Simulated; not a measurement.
# Band gap of NaNbO3 (Lueshite) from density functionals to GW

What gap does each level of theory give for NaNbO3 (Lueshite), and in what time?

Program: an electronic-structure code. Level of theory: density functionals, hybrids and G0W0, plane waves, PAW. Results are calculated unless marked as measured.

The database entry behind the starting cell is an old determination (1925), so it need not match the best structure at ambient conditions.

**1. Set-up**

It takes space group Pm-3m (No. 221, cubic). Conventional cell: a = 3.906 Å, b = 3.906 Å, c = 3.906 Å, α = 90.00°, β = 90.00°, γ = 90.00°. Nearest to Na lie 12 O at 2.76 Å. Nearest to Nb lie 6 O at 1.95 Å. Nearest to O lie 2 Nb at 1.95 Å and 4 Na at 2.76 Å. Farther neighbours and most contacts between anions are not listed.

The cell and positions come from the Crystallography Open Database and are kept as given unless a step says otherwise. The default PAW set here is soft_2. Its files were made with PBE.

**2. LDA on the 6×6×6 mesh**

Levels along a band path and on the mesh show where this functional puts the band edges.

This step: DFT, LDA, plane waves, PAW.

Contents of input.yaml:

```yaml
crystal:
  lattice:
    - [3.906, 0.0, 0.0]
    - [0.0, 3.906, 0.0]
    - [0.0, 0.0, 3.906]
  atoms:
    - { symbol: Na, position: [0.0, 0.0, 0.0] }
    - { symbol: Nb, position: [0.5, 0.5, 0.5] }
    - { symbol: O, position: [0.5, 0.5, 0.0] }
    - { symbol: O, position: [0.0, 0.5, 0.5] }
    - { symbol: O, position: [0.5, 0.0, 0.5] }
kpoints:
  mp_grid: { grid: [6, 6, 6] }
  band_path:
    path:
      - [[0.0, 0.0, 0.0], [0.0, 0.5, 0.0], [0.5, 0.5, 0.0], [0.0, 0.0, 0.0], [0.5, 0.5, 0.5], [0.0, 0.5, 0.0]]
      - [[0.5, 0.5, 0.5], [0.5, 0.5, 0.0]]
    npoints: 10
hamiltonian:
  xc: lda
scf:
  occupations: { method: fermi_dirac, width: 0.02 }
  n_extra_bands: 5
output:
  eigenvalues: true
  write_density: true
  write_potential: true
  elf: true
  volumetric_format: npy
```

Launch:

```sh
$ dft run input.yaml --threads 2 --pin off --max-ram 92160MiB --backend cuda --events-out ev --progress --plain --runs-dir out --devices 1 --max-vram 13GiB  # rebuilt from the run's record
```

Numbers of over 12 decimals in the logs are rounded to 6 here.

What it wrote:

```text
scf.n_extra_bands = 5 over 20 filled bands (N_el = 40.0): the run solves 25 bands
GPUs: using 1 of 1 available (devices: 1).
Engine: dft, x86_64-unknown-linux-gnu
Pseudopotentials: kind: paw
Pseudopotential: Na, paw, valence charge 9, recommended cutoff 420 eV (normal), Na.paw
Pseudopotential: Nb, paw, valence charge 13, recommended cutoff 420 eV (normal), Nb.paw
Pseudopotential: O, paw, valence charge 6, recommended cutoff 420 eV (normal), O.paw
Functional definition: SPW92
  exchange = slater_x
  correlation = pw_c
device memory: the entry about to start is reckoned to put 0.9 GiB on a device that reports 75.7 GiB free (of which the cap on the GPU budget leaves the run 13.0 GiB)
GPU FFT provider: cuFFT
GPU libraries: cuBLAS 13.8.2, cuFFT 12.4.0, cuSOLVER 12.3.4
Crystal: 5 atoms, lattice volume = 59.593 Å³
Basis set: ecut = 420 eV, 1189 PW (Γ)
Bands: 25, of which v1, the nominal top of the filled ones, is band 20 counted from 1 (19 counted from 0)
Symmetry: 48 space group operations
Space group: Pm-3m (ITA 221), of the structure as read, at distance tolerance 3.9e-5 Å
k-points: 20 of 216
Non-local potential: Na, projectors of the file, l = 0: 3, l = 1: 2, l = 2: 1
Non-local potential: Nb, projectors of the file, l = 0: 3, l = 1: 2, l = 2: 2, l = 3: 1
Non-local potential: O, projectors of the file, l = 0: 2, l = 1: 2, l = 2: 1
PAW form: soft (Blöchl's): semilocal exchange-correlation on the pseudo side does not see the compensation charge
PAW frozen core: Na, regenerated for the run's functional, and the local potential with it (the file was generated under x = pbe(κ = 0.804, μ = 0.219515), c = pbe(β = 0.066725))
PAW frozen core: Nb, regenerated for the run's functional, and the local potential with it (the file was generated under x = pbe(κ = 0.804, μ = 0.219515), c = pbe(β = 0.066725))
PAW frozen core: O, regenerated for the run's functional, and the local potential with it (the file was generated under x = pbe(κ = 0.804, μ = 0.219515), c = pbe(β = 0.066725))
PAW one-centre angular grid: Na, 110 points (default); XC on 64 Gauss nodes
PAW one-centre angular grid: Nb, 590 points (default); XC on 64 Gauss nodes
PAW one-centre angular grid: O, 110 points (default); XC on 64 Gauss nodes
Initial density: superposition of atomic densities (neutral atoms: chi_scale 0, normalization atom), corrected by the library's trained network
Initial wavefunctions: pseudopotential atomic-orbital guess
GPU buffer pool allocated for 19683 grid points (all kernels)
GPU transforms: local potential and band sums: pruned to the plane-wave sphere, on 25×27×27
Functional: x = slater, c = lda
SCF iter   1: F=—  HF=-7580.181569 eV  |F-HF|=—  |Δ(HF+E_count)|=         —  Δρ=1.85e-2  dr2=1.85e-1  ethr=1.77e-3  ⟨swp⟩=6.0  Hψ=2293  notcnv=0
preconditioner: auto → Resta (q_TF=auto, 2.553 Å⁻¹)  ε∞=4.2  [insulator: Δε(μ)=1.407 eV  Ē_g=14.657 eV  σ=0.020 eV  W_gap=1.00  n_scr=18 (ndim 8)  ℏωp=26.3 eV  f_vac=0.037  D(μ)=0.00/eV (n_scr^D=0)  ε∞_Penn≈4.2]
SCF iter   2: F=—  HF=-7580.140878 eV  |F-HF|=—  |Δ(HF+E_count)|=   4.07e-2  Δρ=6.81e-3  dr2=1.98e-2  ethr=4.63e-4  ⟨swp⟩=2.1  Hψ=901  notcnv=0  defer=20
SCF iter   3: F=—  HF=-7580.136356 eV  |F-HF|=—  |Δ(HF+E_count)|=   4.52e-3  Δρ=2.43e-3  dr2=2.98e-3  ethr=4.95e-5  ⟨swp⟩=2.0  Hψ=768  notcnv=0  defer=20
SCF iter   4: F=—  HF=-7580.135316 eV  |F-HF|=—  |Δ(HF+E_count)|=   1.04e-3  Δρ=4.96e-4  dr2=1.64e-4  ethr=7.45e-6  ⟨swp⟩=2.0  Hψ=683  notcnv=0  defer=20
SCF iter   5: F=—  HF=-7580.135261 eV  |F-HF|=—  |Δ(HF+E_count)|=   5.53e-5  Δρ=1.26e-4  dr2=1.48e-5  ethr=4.10e-7  ⟨swp⟩=2.5  Hψ=772  notcnv=0  defer=20
SCF iter   6: F=—  HF=-7580.135339 eV  |F-HF|=—  |Δ(HF+E_count)|=   7.80e-5  Δρ=3.34e-5  dr2=7.21e-7  ethr=3.69e-8  ⟨swp⟩=2.0  Hψ=708  notcnv=0  defer=20
SCF iter   7: F=-7580.135339 eV  HF=-7580.135339 eV  |F-HF|=5.43e-10  |Δ(HF+E_count)|=   1.89e-7  Δρ=4.83e-6  dr2=1.32e-8  ethr=2.50e-10  ⟨swp⟩=7.0  Hψ=1581  notcnv=0
SCF 1 converged in 7 iterations: F = -7580.135339 eV  dr2 = 1.32e-8
[...]
device memory: the entry about to start is reckoned to put 1.3 GiB on a device that reports 76.4 GiB free (of which the cap on the GPU budget leaves the run 13.0 GiB)
NSCF: frozen V_eff on 62 k-points, pencils in batches of 32, up to order 112
SCF converged after 7 iterations
Free energy (F): -7580.135339 eV
Harris-Foulkes:  -7580.135339 eV  (|F-HF|=5.43e-10)
Internal energy: -7580.135339 eV  (E = F + TS)
E sigma→0 (E₀):  -7580.135339 eV
Fermi energy:    8.297413 eV
--- Per-component energies (eV) ---
  E_band       = -370.311292
  E_kinetic    = 1042.053706
  E_local      = -3097.895855  (includes V_loc(G=0)·N_el)
  E_nonlocal   = 384.404363
  E_hartree    = 1052.408178
  E_xc         = -431.519181
  E_vxc        = -543.786034  (∫ρ·V_xc dr)
  E_paw        = -3649.668014  (= ΣΔE_a)
  E_vpaw       = -259.907592  (= ΣTr[D̂ρ^β])
  E_aug_tail   = 0.007495  (compensation charges beyond the density's cutoff)
  E_ewald      = -2880.783380
  E_core_change = 0.857349  (= ΣΔE_core)
  E_smearing   = -0.000000  (= −TS)
  E_closure    = 0.000000  (closes the sum)
  Σ components = -7580.135339   (vs F -7580.135339, Δ=0.00e0)
--- Band table (eV; the first three rows and the last of 20) ---
  k-point 0: bands = [... 16 lower, 6.2729, 6.7022, 6.7022, 6.7022, 9.1269, 9.1269, 9.1269, 12.1741, ... 1 higher]
  k-point 1: bands = [... 16 lower, 5.8739, 6.1687, 6.6297, 6.6297, 9.1484, 9.9744, 9.9744, 12.6780, ... 1 higher]
  k-point 2: bands = [... 16 lower, 5.4433, 5.9675, 6.6124, 6.6124, 9.1921, 11.3611, 11.3611, 13.6294, ... 1 higher]
  k-point 19: bands = [... 16 lower, 2.8432, 7.4536, 7.4536, 7.4536, 13.3114, 13.3114, 13.3114, 14.6322, ... 1 higher]
```

Run time: 7.5 s. Hardware: 1 × NVIDIA H100 80GB HBM3 (shared by 6 runs) with 2 threads of AMD EPYC 7R13 (Zen 3), shared host; peak memory 0.91 GiB.

Numbers from this step:

```yaml
filled_bands: 20
gap: 1.673 eV
valence_top_at: R
conduction_bottom_at: Γ
least_direct_gap: 2.425 eV
```

Over mesh and path the gap is 1.673 eV, from k = (0.500, 0.500, 0.500) to k = Γ. The least direct gap found is 2.425 eV, at k = Γ.

**3. LDA+SOC on the 6×6×6 mesh**

This run has two-component orbitals with spin-orbit coupling.

This step: DFT, LDA with spin-orbit coupling, plane waves, PAW.

input.yaml, the sections that differ from step 2:

```yaml
kpoints:
  mp_grid: { grid: [6, 6, 6] }
  band_path:
    path: [[0.0, 0.0, 0.0], [0.0, 0.5, 0.0], [0.5, 0.5, 0.0], [0.5, 0.5, 0.5]]
    npoints: 1
scf:
  occupations: { method: fixed }
  n_extra_bands: 10
magnetization:
  noncollinear: true
  spin_orbit: true
output:
  eigenvalues: true
# crystal, hamiltonian: as in step 2
```

What it wrote:

```text
[...]
GPUs: using 1 of 1 available (devices: 1).
[...]
non-collinear run that drives no moment, with spin-orbit: no starting moment large enough to seed its density (crystal.atoms[].spin), no starting occupations that ask for one, no magnetisation constraint and no magnetic field, so the semilocal B_xc is pinned to zero
[...]
GPU FFT provider: cuFFT
GPU libraries: cuBLAS 13.8.2, cuFFT 12.4.0, cuSOLVER 12.3.4
Crystal: 5 atoms, lattice volume = 59.593 Å³
Basis set: ecut = 420 eV, 1189 PW (Γ)
Bands: 50, of which v1, the nominal top of the filled ones, is band 40 counted from 1 (39 counted from 0)
Symmetry: 48 space group operations + 48 with time reversal
[...]
k-points: 20 of 216
Projection manifold: j_resolved (fully-relativistic pseudo-atomic orbitals)
[...]
GPU buffer pool allocated for 19683 grid points (all kernels)
[...]
Absolute magnetization: 0.0000 μB (∫|m|)
  site 0: m = (+0.0000, +0.0000, +0.0000) μB, |m| = 0.0000 μB  (R = 1.14 Å)
  site 1: m = (+0.0000, +0.0000, +0.0000) μB, |m| = 0.0000 μB  (R = 0.81 Å)
  site 2: m = (+0.0000, +0.0000, +0.0000) μB, |m| = 0.0000 μB  (R = 0.81 Å)
  site 3: m = (+0.0000, +0.0000, +0.0000) μB, |m| = 0.0000 μB  (R = 0.81 Å)
  site 4: m = (+0.0000, +0.0000, +0.0000) μB, |m| = 0.0000 μB  (R = 0.81 Å)
Free energy (F): -7581.126198 eV
[...]
Internal energy: -7581.126198 eV  (E = F + TS)
E sigma→0 (E₀):  -7581.126198 eV
Fermi energy:    7.460380 eV
[...]
--- Band table (eV; the first three rows and the last of 20) ---
  k-point 0: bands = [... 36 lower, 6.7458, 6.7458, 6.7458, 6.7458, 9.0902, 9.0902, 9.0902, 9.0902, ... 6 higher]
  k-point 1: bands = [... 36 lower, 6.5875, 6.5875, 6.6762, 6.6762, 9.1470, 9.1470, 9.9396, 9.9396, ... 6 higher]
  k-point 2: bands = [... 36 lower, 6.5697, 6.5697, 6.6579, 6.6579, 9.1926, 9.1926, 11.3245, 11.3245, ... 6 higher]
  k-point 19: bands = [... 36 lower, 7.4604, 7.4604, 7.4604, 7.4604, 13.2689, 13.2689, 13.2689, 13.2689, ... 6 higher]
[key lines of the parts left out:]
SCF converged after 8 iterations
Magnetization: |M| = 0.0000 μB,  M = (+0.0000, +0.0000, +0.0000) μB
```

Run time: 4.1 s. Hardware: 1 × NVIDIA H100 80GB HBM3 (shared by 6 runs) with 2 threads; peak memory 0.92 GiB; 5 s of CPU time.

Numbers from this step:

* gap: 1.630 eV
* valence top at: R
* conduction bottom at: Γ
* least direct gap: 2.344 eV

Over mesh and listed points the gap is 1.630 eV, from k = (0.500, 0.500, 0.500) to k = Γ. The least direct gap found is 2.344 eV, at k = Γ. LDA+SOC against LDA: 1.630 − 1.673 = −0.043 eV, with the same mesh, set of files (read in its fully relativistic form for the spin-orbit run) and cutoff, and both edges at the same k points. The spin-orbit run sees mesh and listed points alone, so its gap is an upper bound: the coupling can move an edge off these points, and the change over the zone, its sign included where it is small, is not known.

**4. r2SCAN on the 6×6×6 mesh**

r2SCAN is a meta-GGA: it depends on the kinetic-energy density as well as on the density and its gradient.

This step: DFT, r2SCAN, plane waves, PAW.

Changes to input.yaml since step 3:

```diff
@@ -17,9 +17,6 @@
 hamiltonian:
-  xc: lda
+  xc: r2scan
 scf:
   occupations: { method: fixed }
-  n_extra_bands: 10
-magnetization:
-  noncollinear: true
-  spin_orbit: true
+  n_extra_bands: 5
 output:
```

What it wrote:

```text
[...]
GPUs: using 1 of 1 available (devices: 1).
[...]
GPU FFT provider: cuFFT
GPU libraries: cuBLAS 13.8.2, cuFFT 12.4.0, cuSOLVER 12.3.4
Crystal: 5 atoms, lattice volume = 59.593 Å³
Basis set: ecut = 500 eV, 1503 PW (Γ), exchange–correlation on 120×120×120 points (64 copies of the dense FFT grid, shifted against one another)
[...]
--- Band table (eV; the first three rows and the last of 20) ---
  k-point 0: bands = [... 16 lower, 6.2433, 6.6680, 6.6680, 6.6680, 9.6170, 9.6170, 9.6170, 13.1498, ... 1 higher]
  k-point 1: bands = [... 16 lower, 5.8745, 6.1441, 6.5978, 6.5978, 9.6372, 10.4217, 10.4217, 13.6454, ... 1 higher]
  k-point 2: bands = [... 16 lower, 5.4286, 5.9541, 6.5782, 6.5782, 9.6781, 11.7904, 11.7904, 13.9241, ... 1 higher]
  k-point 19: bands = [... 16 lower, 2.8516, 7.4481, 7.4481, 7.4481, 13.7564, 13.7564, 13.7564, 15.8176, ... 1 higher]
[key lines of the parts left out:]
SCF converged after 7 iterations
Free energy (F): -7763.694504 eV
Fermi energy:    7.448137 eV
```

Run time: 6.6 s. Hardware: 1 × NVIDIA H100 80GB HBM3 (shared by 6 runs) with 2 threads; peak memory 0.94 GiB; 4.6 s of CPU time.

This step gave:

* gap: 2.169 eV
* valence top at: R
* conduction bottom at: Γ
* least direct gap: 2.949 eV

Over mesh and listed points the gap is 2.169 eV, from k = (0.500, 0.500, 0.500) to k = Γ. The least direct gap found is 2.949 eV, at k = Γ. r2SCAN against LDA: 2.169 − 1.673 = +0.496 eV. The runs also differ in plane-wave cutoff (420 eV and 500 eV), so how much of this comes from the functional alone is not known.

**5. HSE06 on the 4×4×4 mesh**

HSE06 mixes in a quarter of exact exchange at short range.

This step: DFT, HSE06, plane waves, PAW.

Changes to input.yaml since step 4:

```diff
@@ -12,3 +12,3 @@
 kpoints:
-  mp_grid: { grid: [6, 6, 6] }
+  mp_grid: { grid: [4, 4, 4] }
   band_path:
@@ -17,3 +17,3 @@
 hamiltonian:
-  xc: r2scan
+  xc: hse06
 scf:
```

What it wrote:

```text
[...]
GPUs: using 1 of 1 available (devices: 1).
[...]
davidson cushion auto → on  (no smearing: the cushion is to keep the highest requested band from converging to the state above it; pin scf.eigensolver.cushion to override)
[...]
GPU FFT provider: cuFFT
GPU libraries: cuBLAS 13.8.2, cuFFT 12.4.0, cuSOLVER 12.3.4
Crystal: 5 atoms, lattice volume = 59.593 Å³
Basis set: ecut = 420 eV, 1189 PW (Γ)
[...]
Fermi energy:    6.763348 eV
[...]
--- Band table (eV; the first three rows and the last of 10) ---
  k-point 0: bands = [... 16 lower, 5.5103, 5.9202, 5.9202, 5.9202, 9.8144, 9.8144, 9.8144, 13.3537, ... 1 higher]
  k-point 1: bands = [... 16 lower, 4.8065, 5.3002, 5.8319, 5.8319, 9.8596, 11.4253, 11.4253, 14.2870, ... 1 higher]
  k-point 2: bands = [... 16 lower, 4.4519, 5.1008, 5.8247, 5.8247, 9.9057, 12.8892, 12.8892, 14.2953, ... 1 higher]
  k-point 9: bands = [... 16 lower, 1.7080, 6.7633, 6.7633, 6.7633, 14.3498, 14.3498, 14.3498, 15.9213, ... 1 higher]
[key lines of the parts left out:]
Free energy (F): -7747.580356 eV
```

Elapsed: 13 s, on 1 × NVIDIA H100 80GB HBM3 (shared by 6 runs) with 2 threads; peak memory 1.1 GiB; 14 s of CPU time.

This step gave:

```yaml
gap: 3.051 eV
valence_top_at: R
conduction_bottom_at: Γ
least_direct_gap: 3.894 eV
exact_exchange_fraction: 0.25
```

Over mesh and listed points the gap is 3.051 eV, from k = (0.500, 0.500, 0.500) to k = Γ. The least direct gap found is 3.894 eV, at k = Γ. HSE06 against LDA: 3.051 − 1.673 = +1.378 eV. The runs also differ in mesh (6×6×6 and 4×4×4), so how much of this comes from the functional alone is not known.

**6. PBE0 on the 4×4×4 mesh**

PBE0 mixes in a quarter of exact exchange at all distances.

This step: DFT, PBE0, plane waves, PAW.

Changes to input.yaml since step 5:

```diff
@@ -17,3 +17,3 @@
 hamiltonian:
-  xc: hse06
+  xc: pbe0
 scf:
```

What it wrote:

```text
[...]
GPUs: using 1 of 1 available (devices: 1).
[...]
GPU FFT provider: cuFFT
GPU libraries: cuBLAS 13.8.2, cuFFT 12.4.0, cuSOLVER 12.3.4
Crystal: 5 atoms, lattice volume = 59.593 Å³
Basis set: ecut = 420 eV, 1189 PW (Γ)
Bands: 25, of which v1, the nominal top of the filled ones, is band 20 counted from 1 (19 counted from 0)
Symmetry: 48 space group operations
[...]
k-points: 10 of 64
[...]
Fermi energy:    6.365848 eV
[...]
--- Band table (eV; the first three rows and the last of 10) ---
  k-point 0: bands = [... 16 lower, 5.1259, 5.5378, 5.5378, 5.5378, 10.1651, 10.1651, 10.1651, 13.6998, ... 1 higher]
  k-point 1: bands = [... 16 lower, 4.4099, 4.9045, 5.4483, 5.4483, 10.2112, 11.7982, 11.7982, 14.6552, ... 1 higher]
  k-point 2: bands = [... 16 lower, 4.0512, 4.6959, 5.4408, 5.4408, 10.2582, 13.2806, 13.2806, 14.6634, ... 1 higher]
  k-point 9: bands = [... 16 lower, 1.2844, 6.3658, 6.3658, 6.3658, 14.7462, 14.7462, 14.7462, 16.2839, ... 1 higher]
[key lines of the parts left out:]
Free energy (F): -7747.653676 eV
```

Elapsed: 6.5 s, on 1 × NVIDIA H100 80GB HBM3 (shared by 6 runs) with 2 threads; peak memory 1.1 GiB.

Numbers from this step:

| Property | Result |
| --- | --- |
| gap | 3.799 eV |
| valence top at | R |
| conduction bottom at | Γ |
| least direct gap | 4.627 eV |
| exact-exchange fraction | 0.25 |

Over mesh and listed points the gap is 3.799 eV, from k = (0.500, 0.500, 0.500) to k = Γ. The least direct gap found is 4.627 eV, at k = Γ. PBE0 against HSE06: 3.799 − 3.051 = +0.748 eV, with the same mesh, files and cutoff, and both edges at the same k points.

**7. G0W0@LDA, 4×4×4 mesh, 472 empty bands, screening to 230 eV**

G0W0 replaces the xc potential by a self-energy built once from the orbitals of the start. Levels are corrected in the window of bands that the input names, at points of the mesh.

This step: G0W0 on LDA, plane waves, PAW.

Changes to input.yaml since step 6:

```diff
@@ -13,11 +13,11 @@
   mp_grid: { grid: [4, 4, 4] }
-  band_path:
-    path: [[0.0, 0.0, 0.0], [0.0, 0.5, 0.0], [0.5, 0.5, 0.0], [0.5, 0.5, 0.5]]
-    npoints: 1
 hamiltonian:
-  xc: pbe0
+  xc: lda
 scf:
   occupations: { method: fixed }
-  n_extra_bands: 5
-output:
-  eigenvalues: true
+gw:
+  n_empty_bands: 472
+  ecut_chi: 230.0
+  qp_bands: [v2, c2]
+  qp_kpoints: band_edges
+  screening: { model: contour_deformation }
```

What it wrote:

```text
GPUs: using 1 of 1 available (devices: 1).
[...]
GPU FFT provider: cuFFT
GPU libraries: cuBLAS 13.8.2, cuFFT 12.4.0, cuSOLVER 12.3.4
Crystal: 5 atoms, lattice volume = 59.593 Å³
Basis set: ecut = 420 eV, 1189 PW (Γ)
Bands: 25, of which v1, the nominal top of the filled ones, is band 20 counted from 1 (19 counted from 0)
Symmetry: 48 space group operations
[...]
k-points: 10 of 64
[...]
1    22     10.6801   -14.4540    -5.0547   -20.3924  0.7435    11.5805    11.5638  root
[...]
9    19      7.4615   -26.0648     4.3309   -21.2448  0.7091     6.9670     6.9723  root
     9    20      7.4615   -26.0648     4.3309   -21.2448  0.7091     6.9670     6.9723  root
     9    21     13.2990   -14.5903    -6.7824   -22.3090  0.6887    14.2617    14.2353  root
     9    22     13.2990   -14.5903    -6.7824   -22.3090  0.6887    14.2617    14.2353  root
[key lines of the parts left out:]
SCF converged after 7 iterations
Free energy (F): -7580.105888 eV
Fermi energy:    7.461454 eV
```

It took 12 s on 1 × NVIDIA H100 80GB HBM3 (shared by 6 runs) with 2 threads; peak memory 1.5 GiB.

This step gave:

* bands summed: 492
* RPA ε∞ on this mesh (eigenvalues): 6.777, 6.777, 6.777
* plane waves in the screening matrix: 461
* G0W0 gap over the corrected points: 3.047 eV
* k of the valence top: -0.5, -0.5, -0.5
* k of the conduction bottom: 0, 0, 0
* starting gap on the mesh: 1.651 eV
* Z at the valence top: 0.7091
* Z at the conduction bottom: 0.7716
* least direct G0W0 gap over the corrected points: 3.856 eV

Over 7 of 10 irreducible mesh points the G0W0 gap is 3.047 eV, from k = (-0.500, -0.500, -0.500) to k = Γ. The LDA gap of this run on the mesh is 1.651 eV. The two states that bound the G0W0 gap lie that far apart at the start, so the correction of the gap is 3.047 − 1.651 = +1.396 eV.

(Part 1 of 2 ends here.)

[Paths, hosts, dates, memory and timing lines, banners, echoed tables and standing remarks are left out of the program output.]

[Logs are printed without paths, hosts, clocks, repeated set-up lines and the standing remarks that a program may print on its own settings, such as how far it seeks lower states.]

[Runs of the session that timed out or met a known fault of the program may be left out.]

[Cells called generated may have been cut or substituted from an entry of the Crystallography Open Database or the Materials Project.]

[Hosts, paths, dates, database ids (printed as entryN), source tags and the programs' standing remarks are cut or masked in the printed files.]

[Where an RPA ε∞ is given, it is that of the G0W0 mesh and is not shown converged in it. Names of k-points follow the symmetry that the program found, which can be lower than the space group named. Band edges on a path are those of the sampled points; other points can move an edge, and change direct to indirect where valleys lie close.]

[Hybrid gaps are those of their k-mesh and are not shown converged in it.]
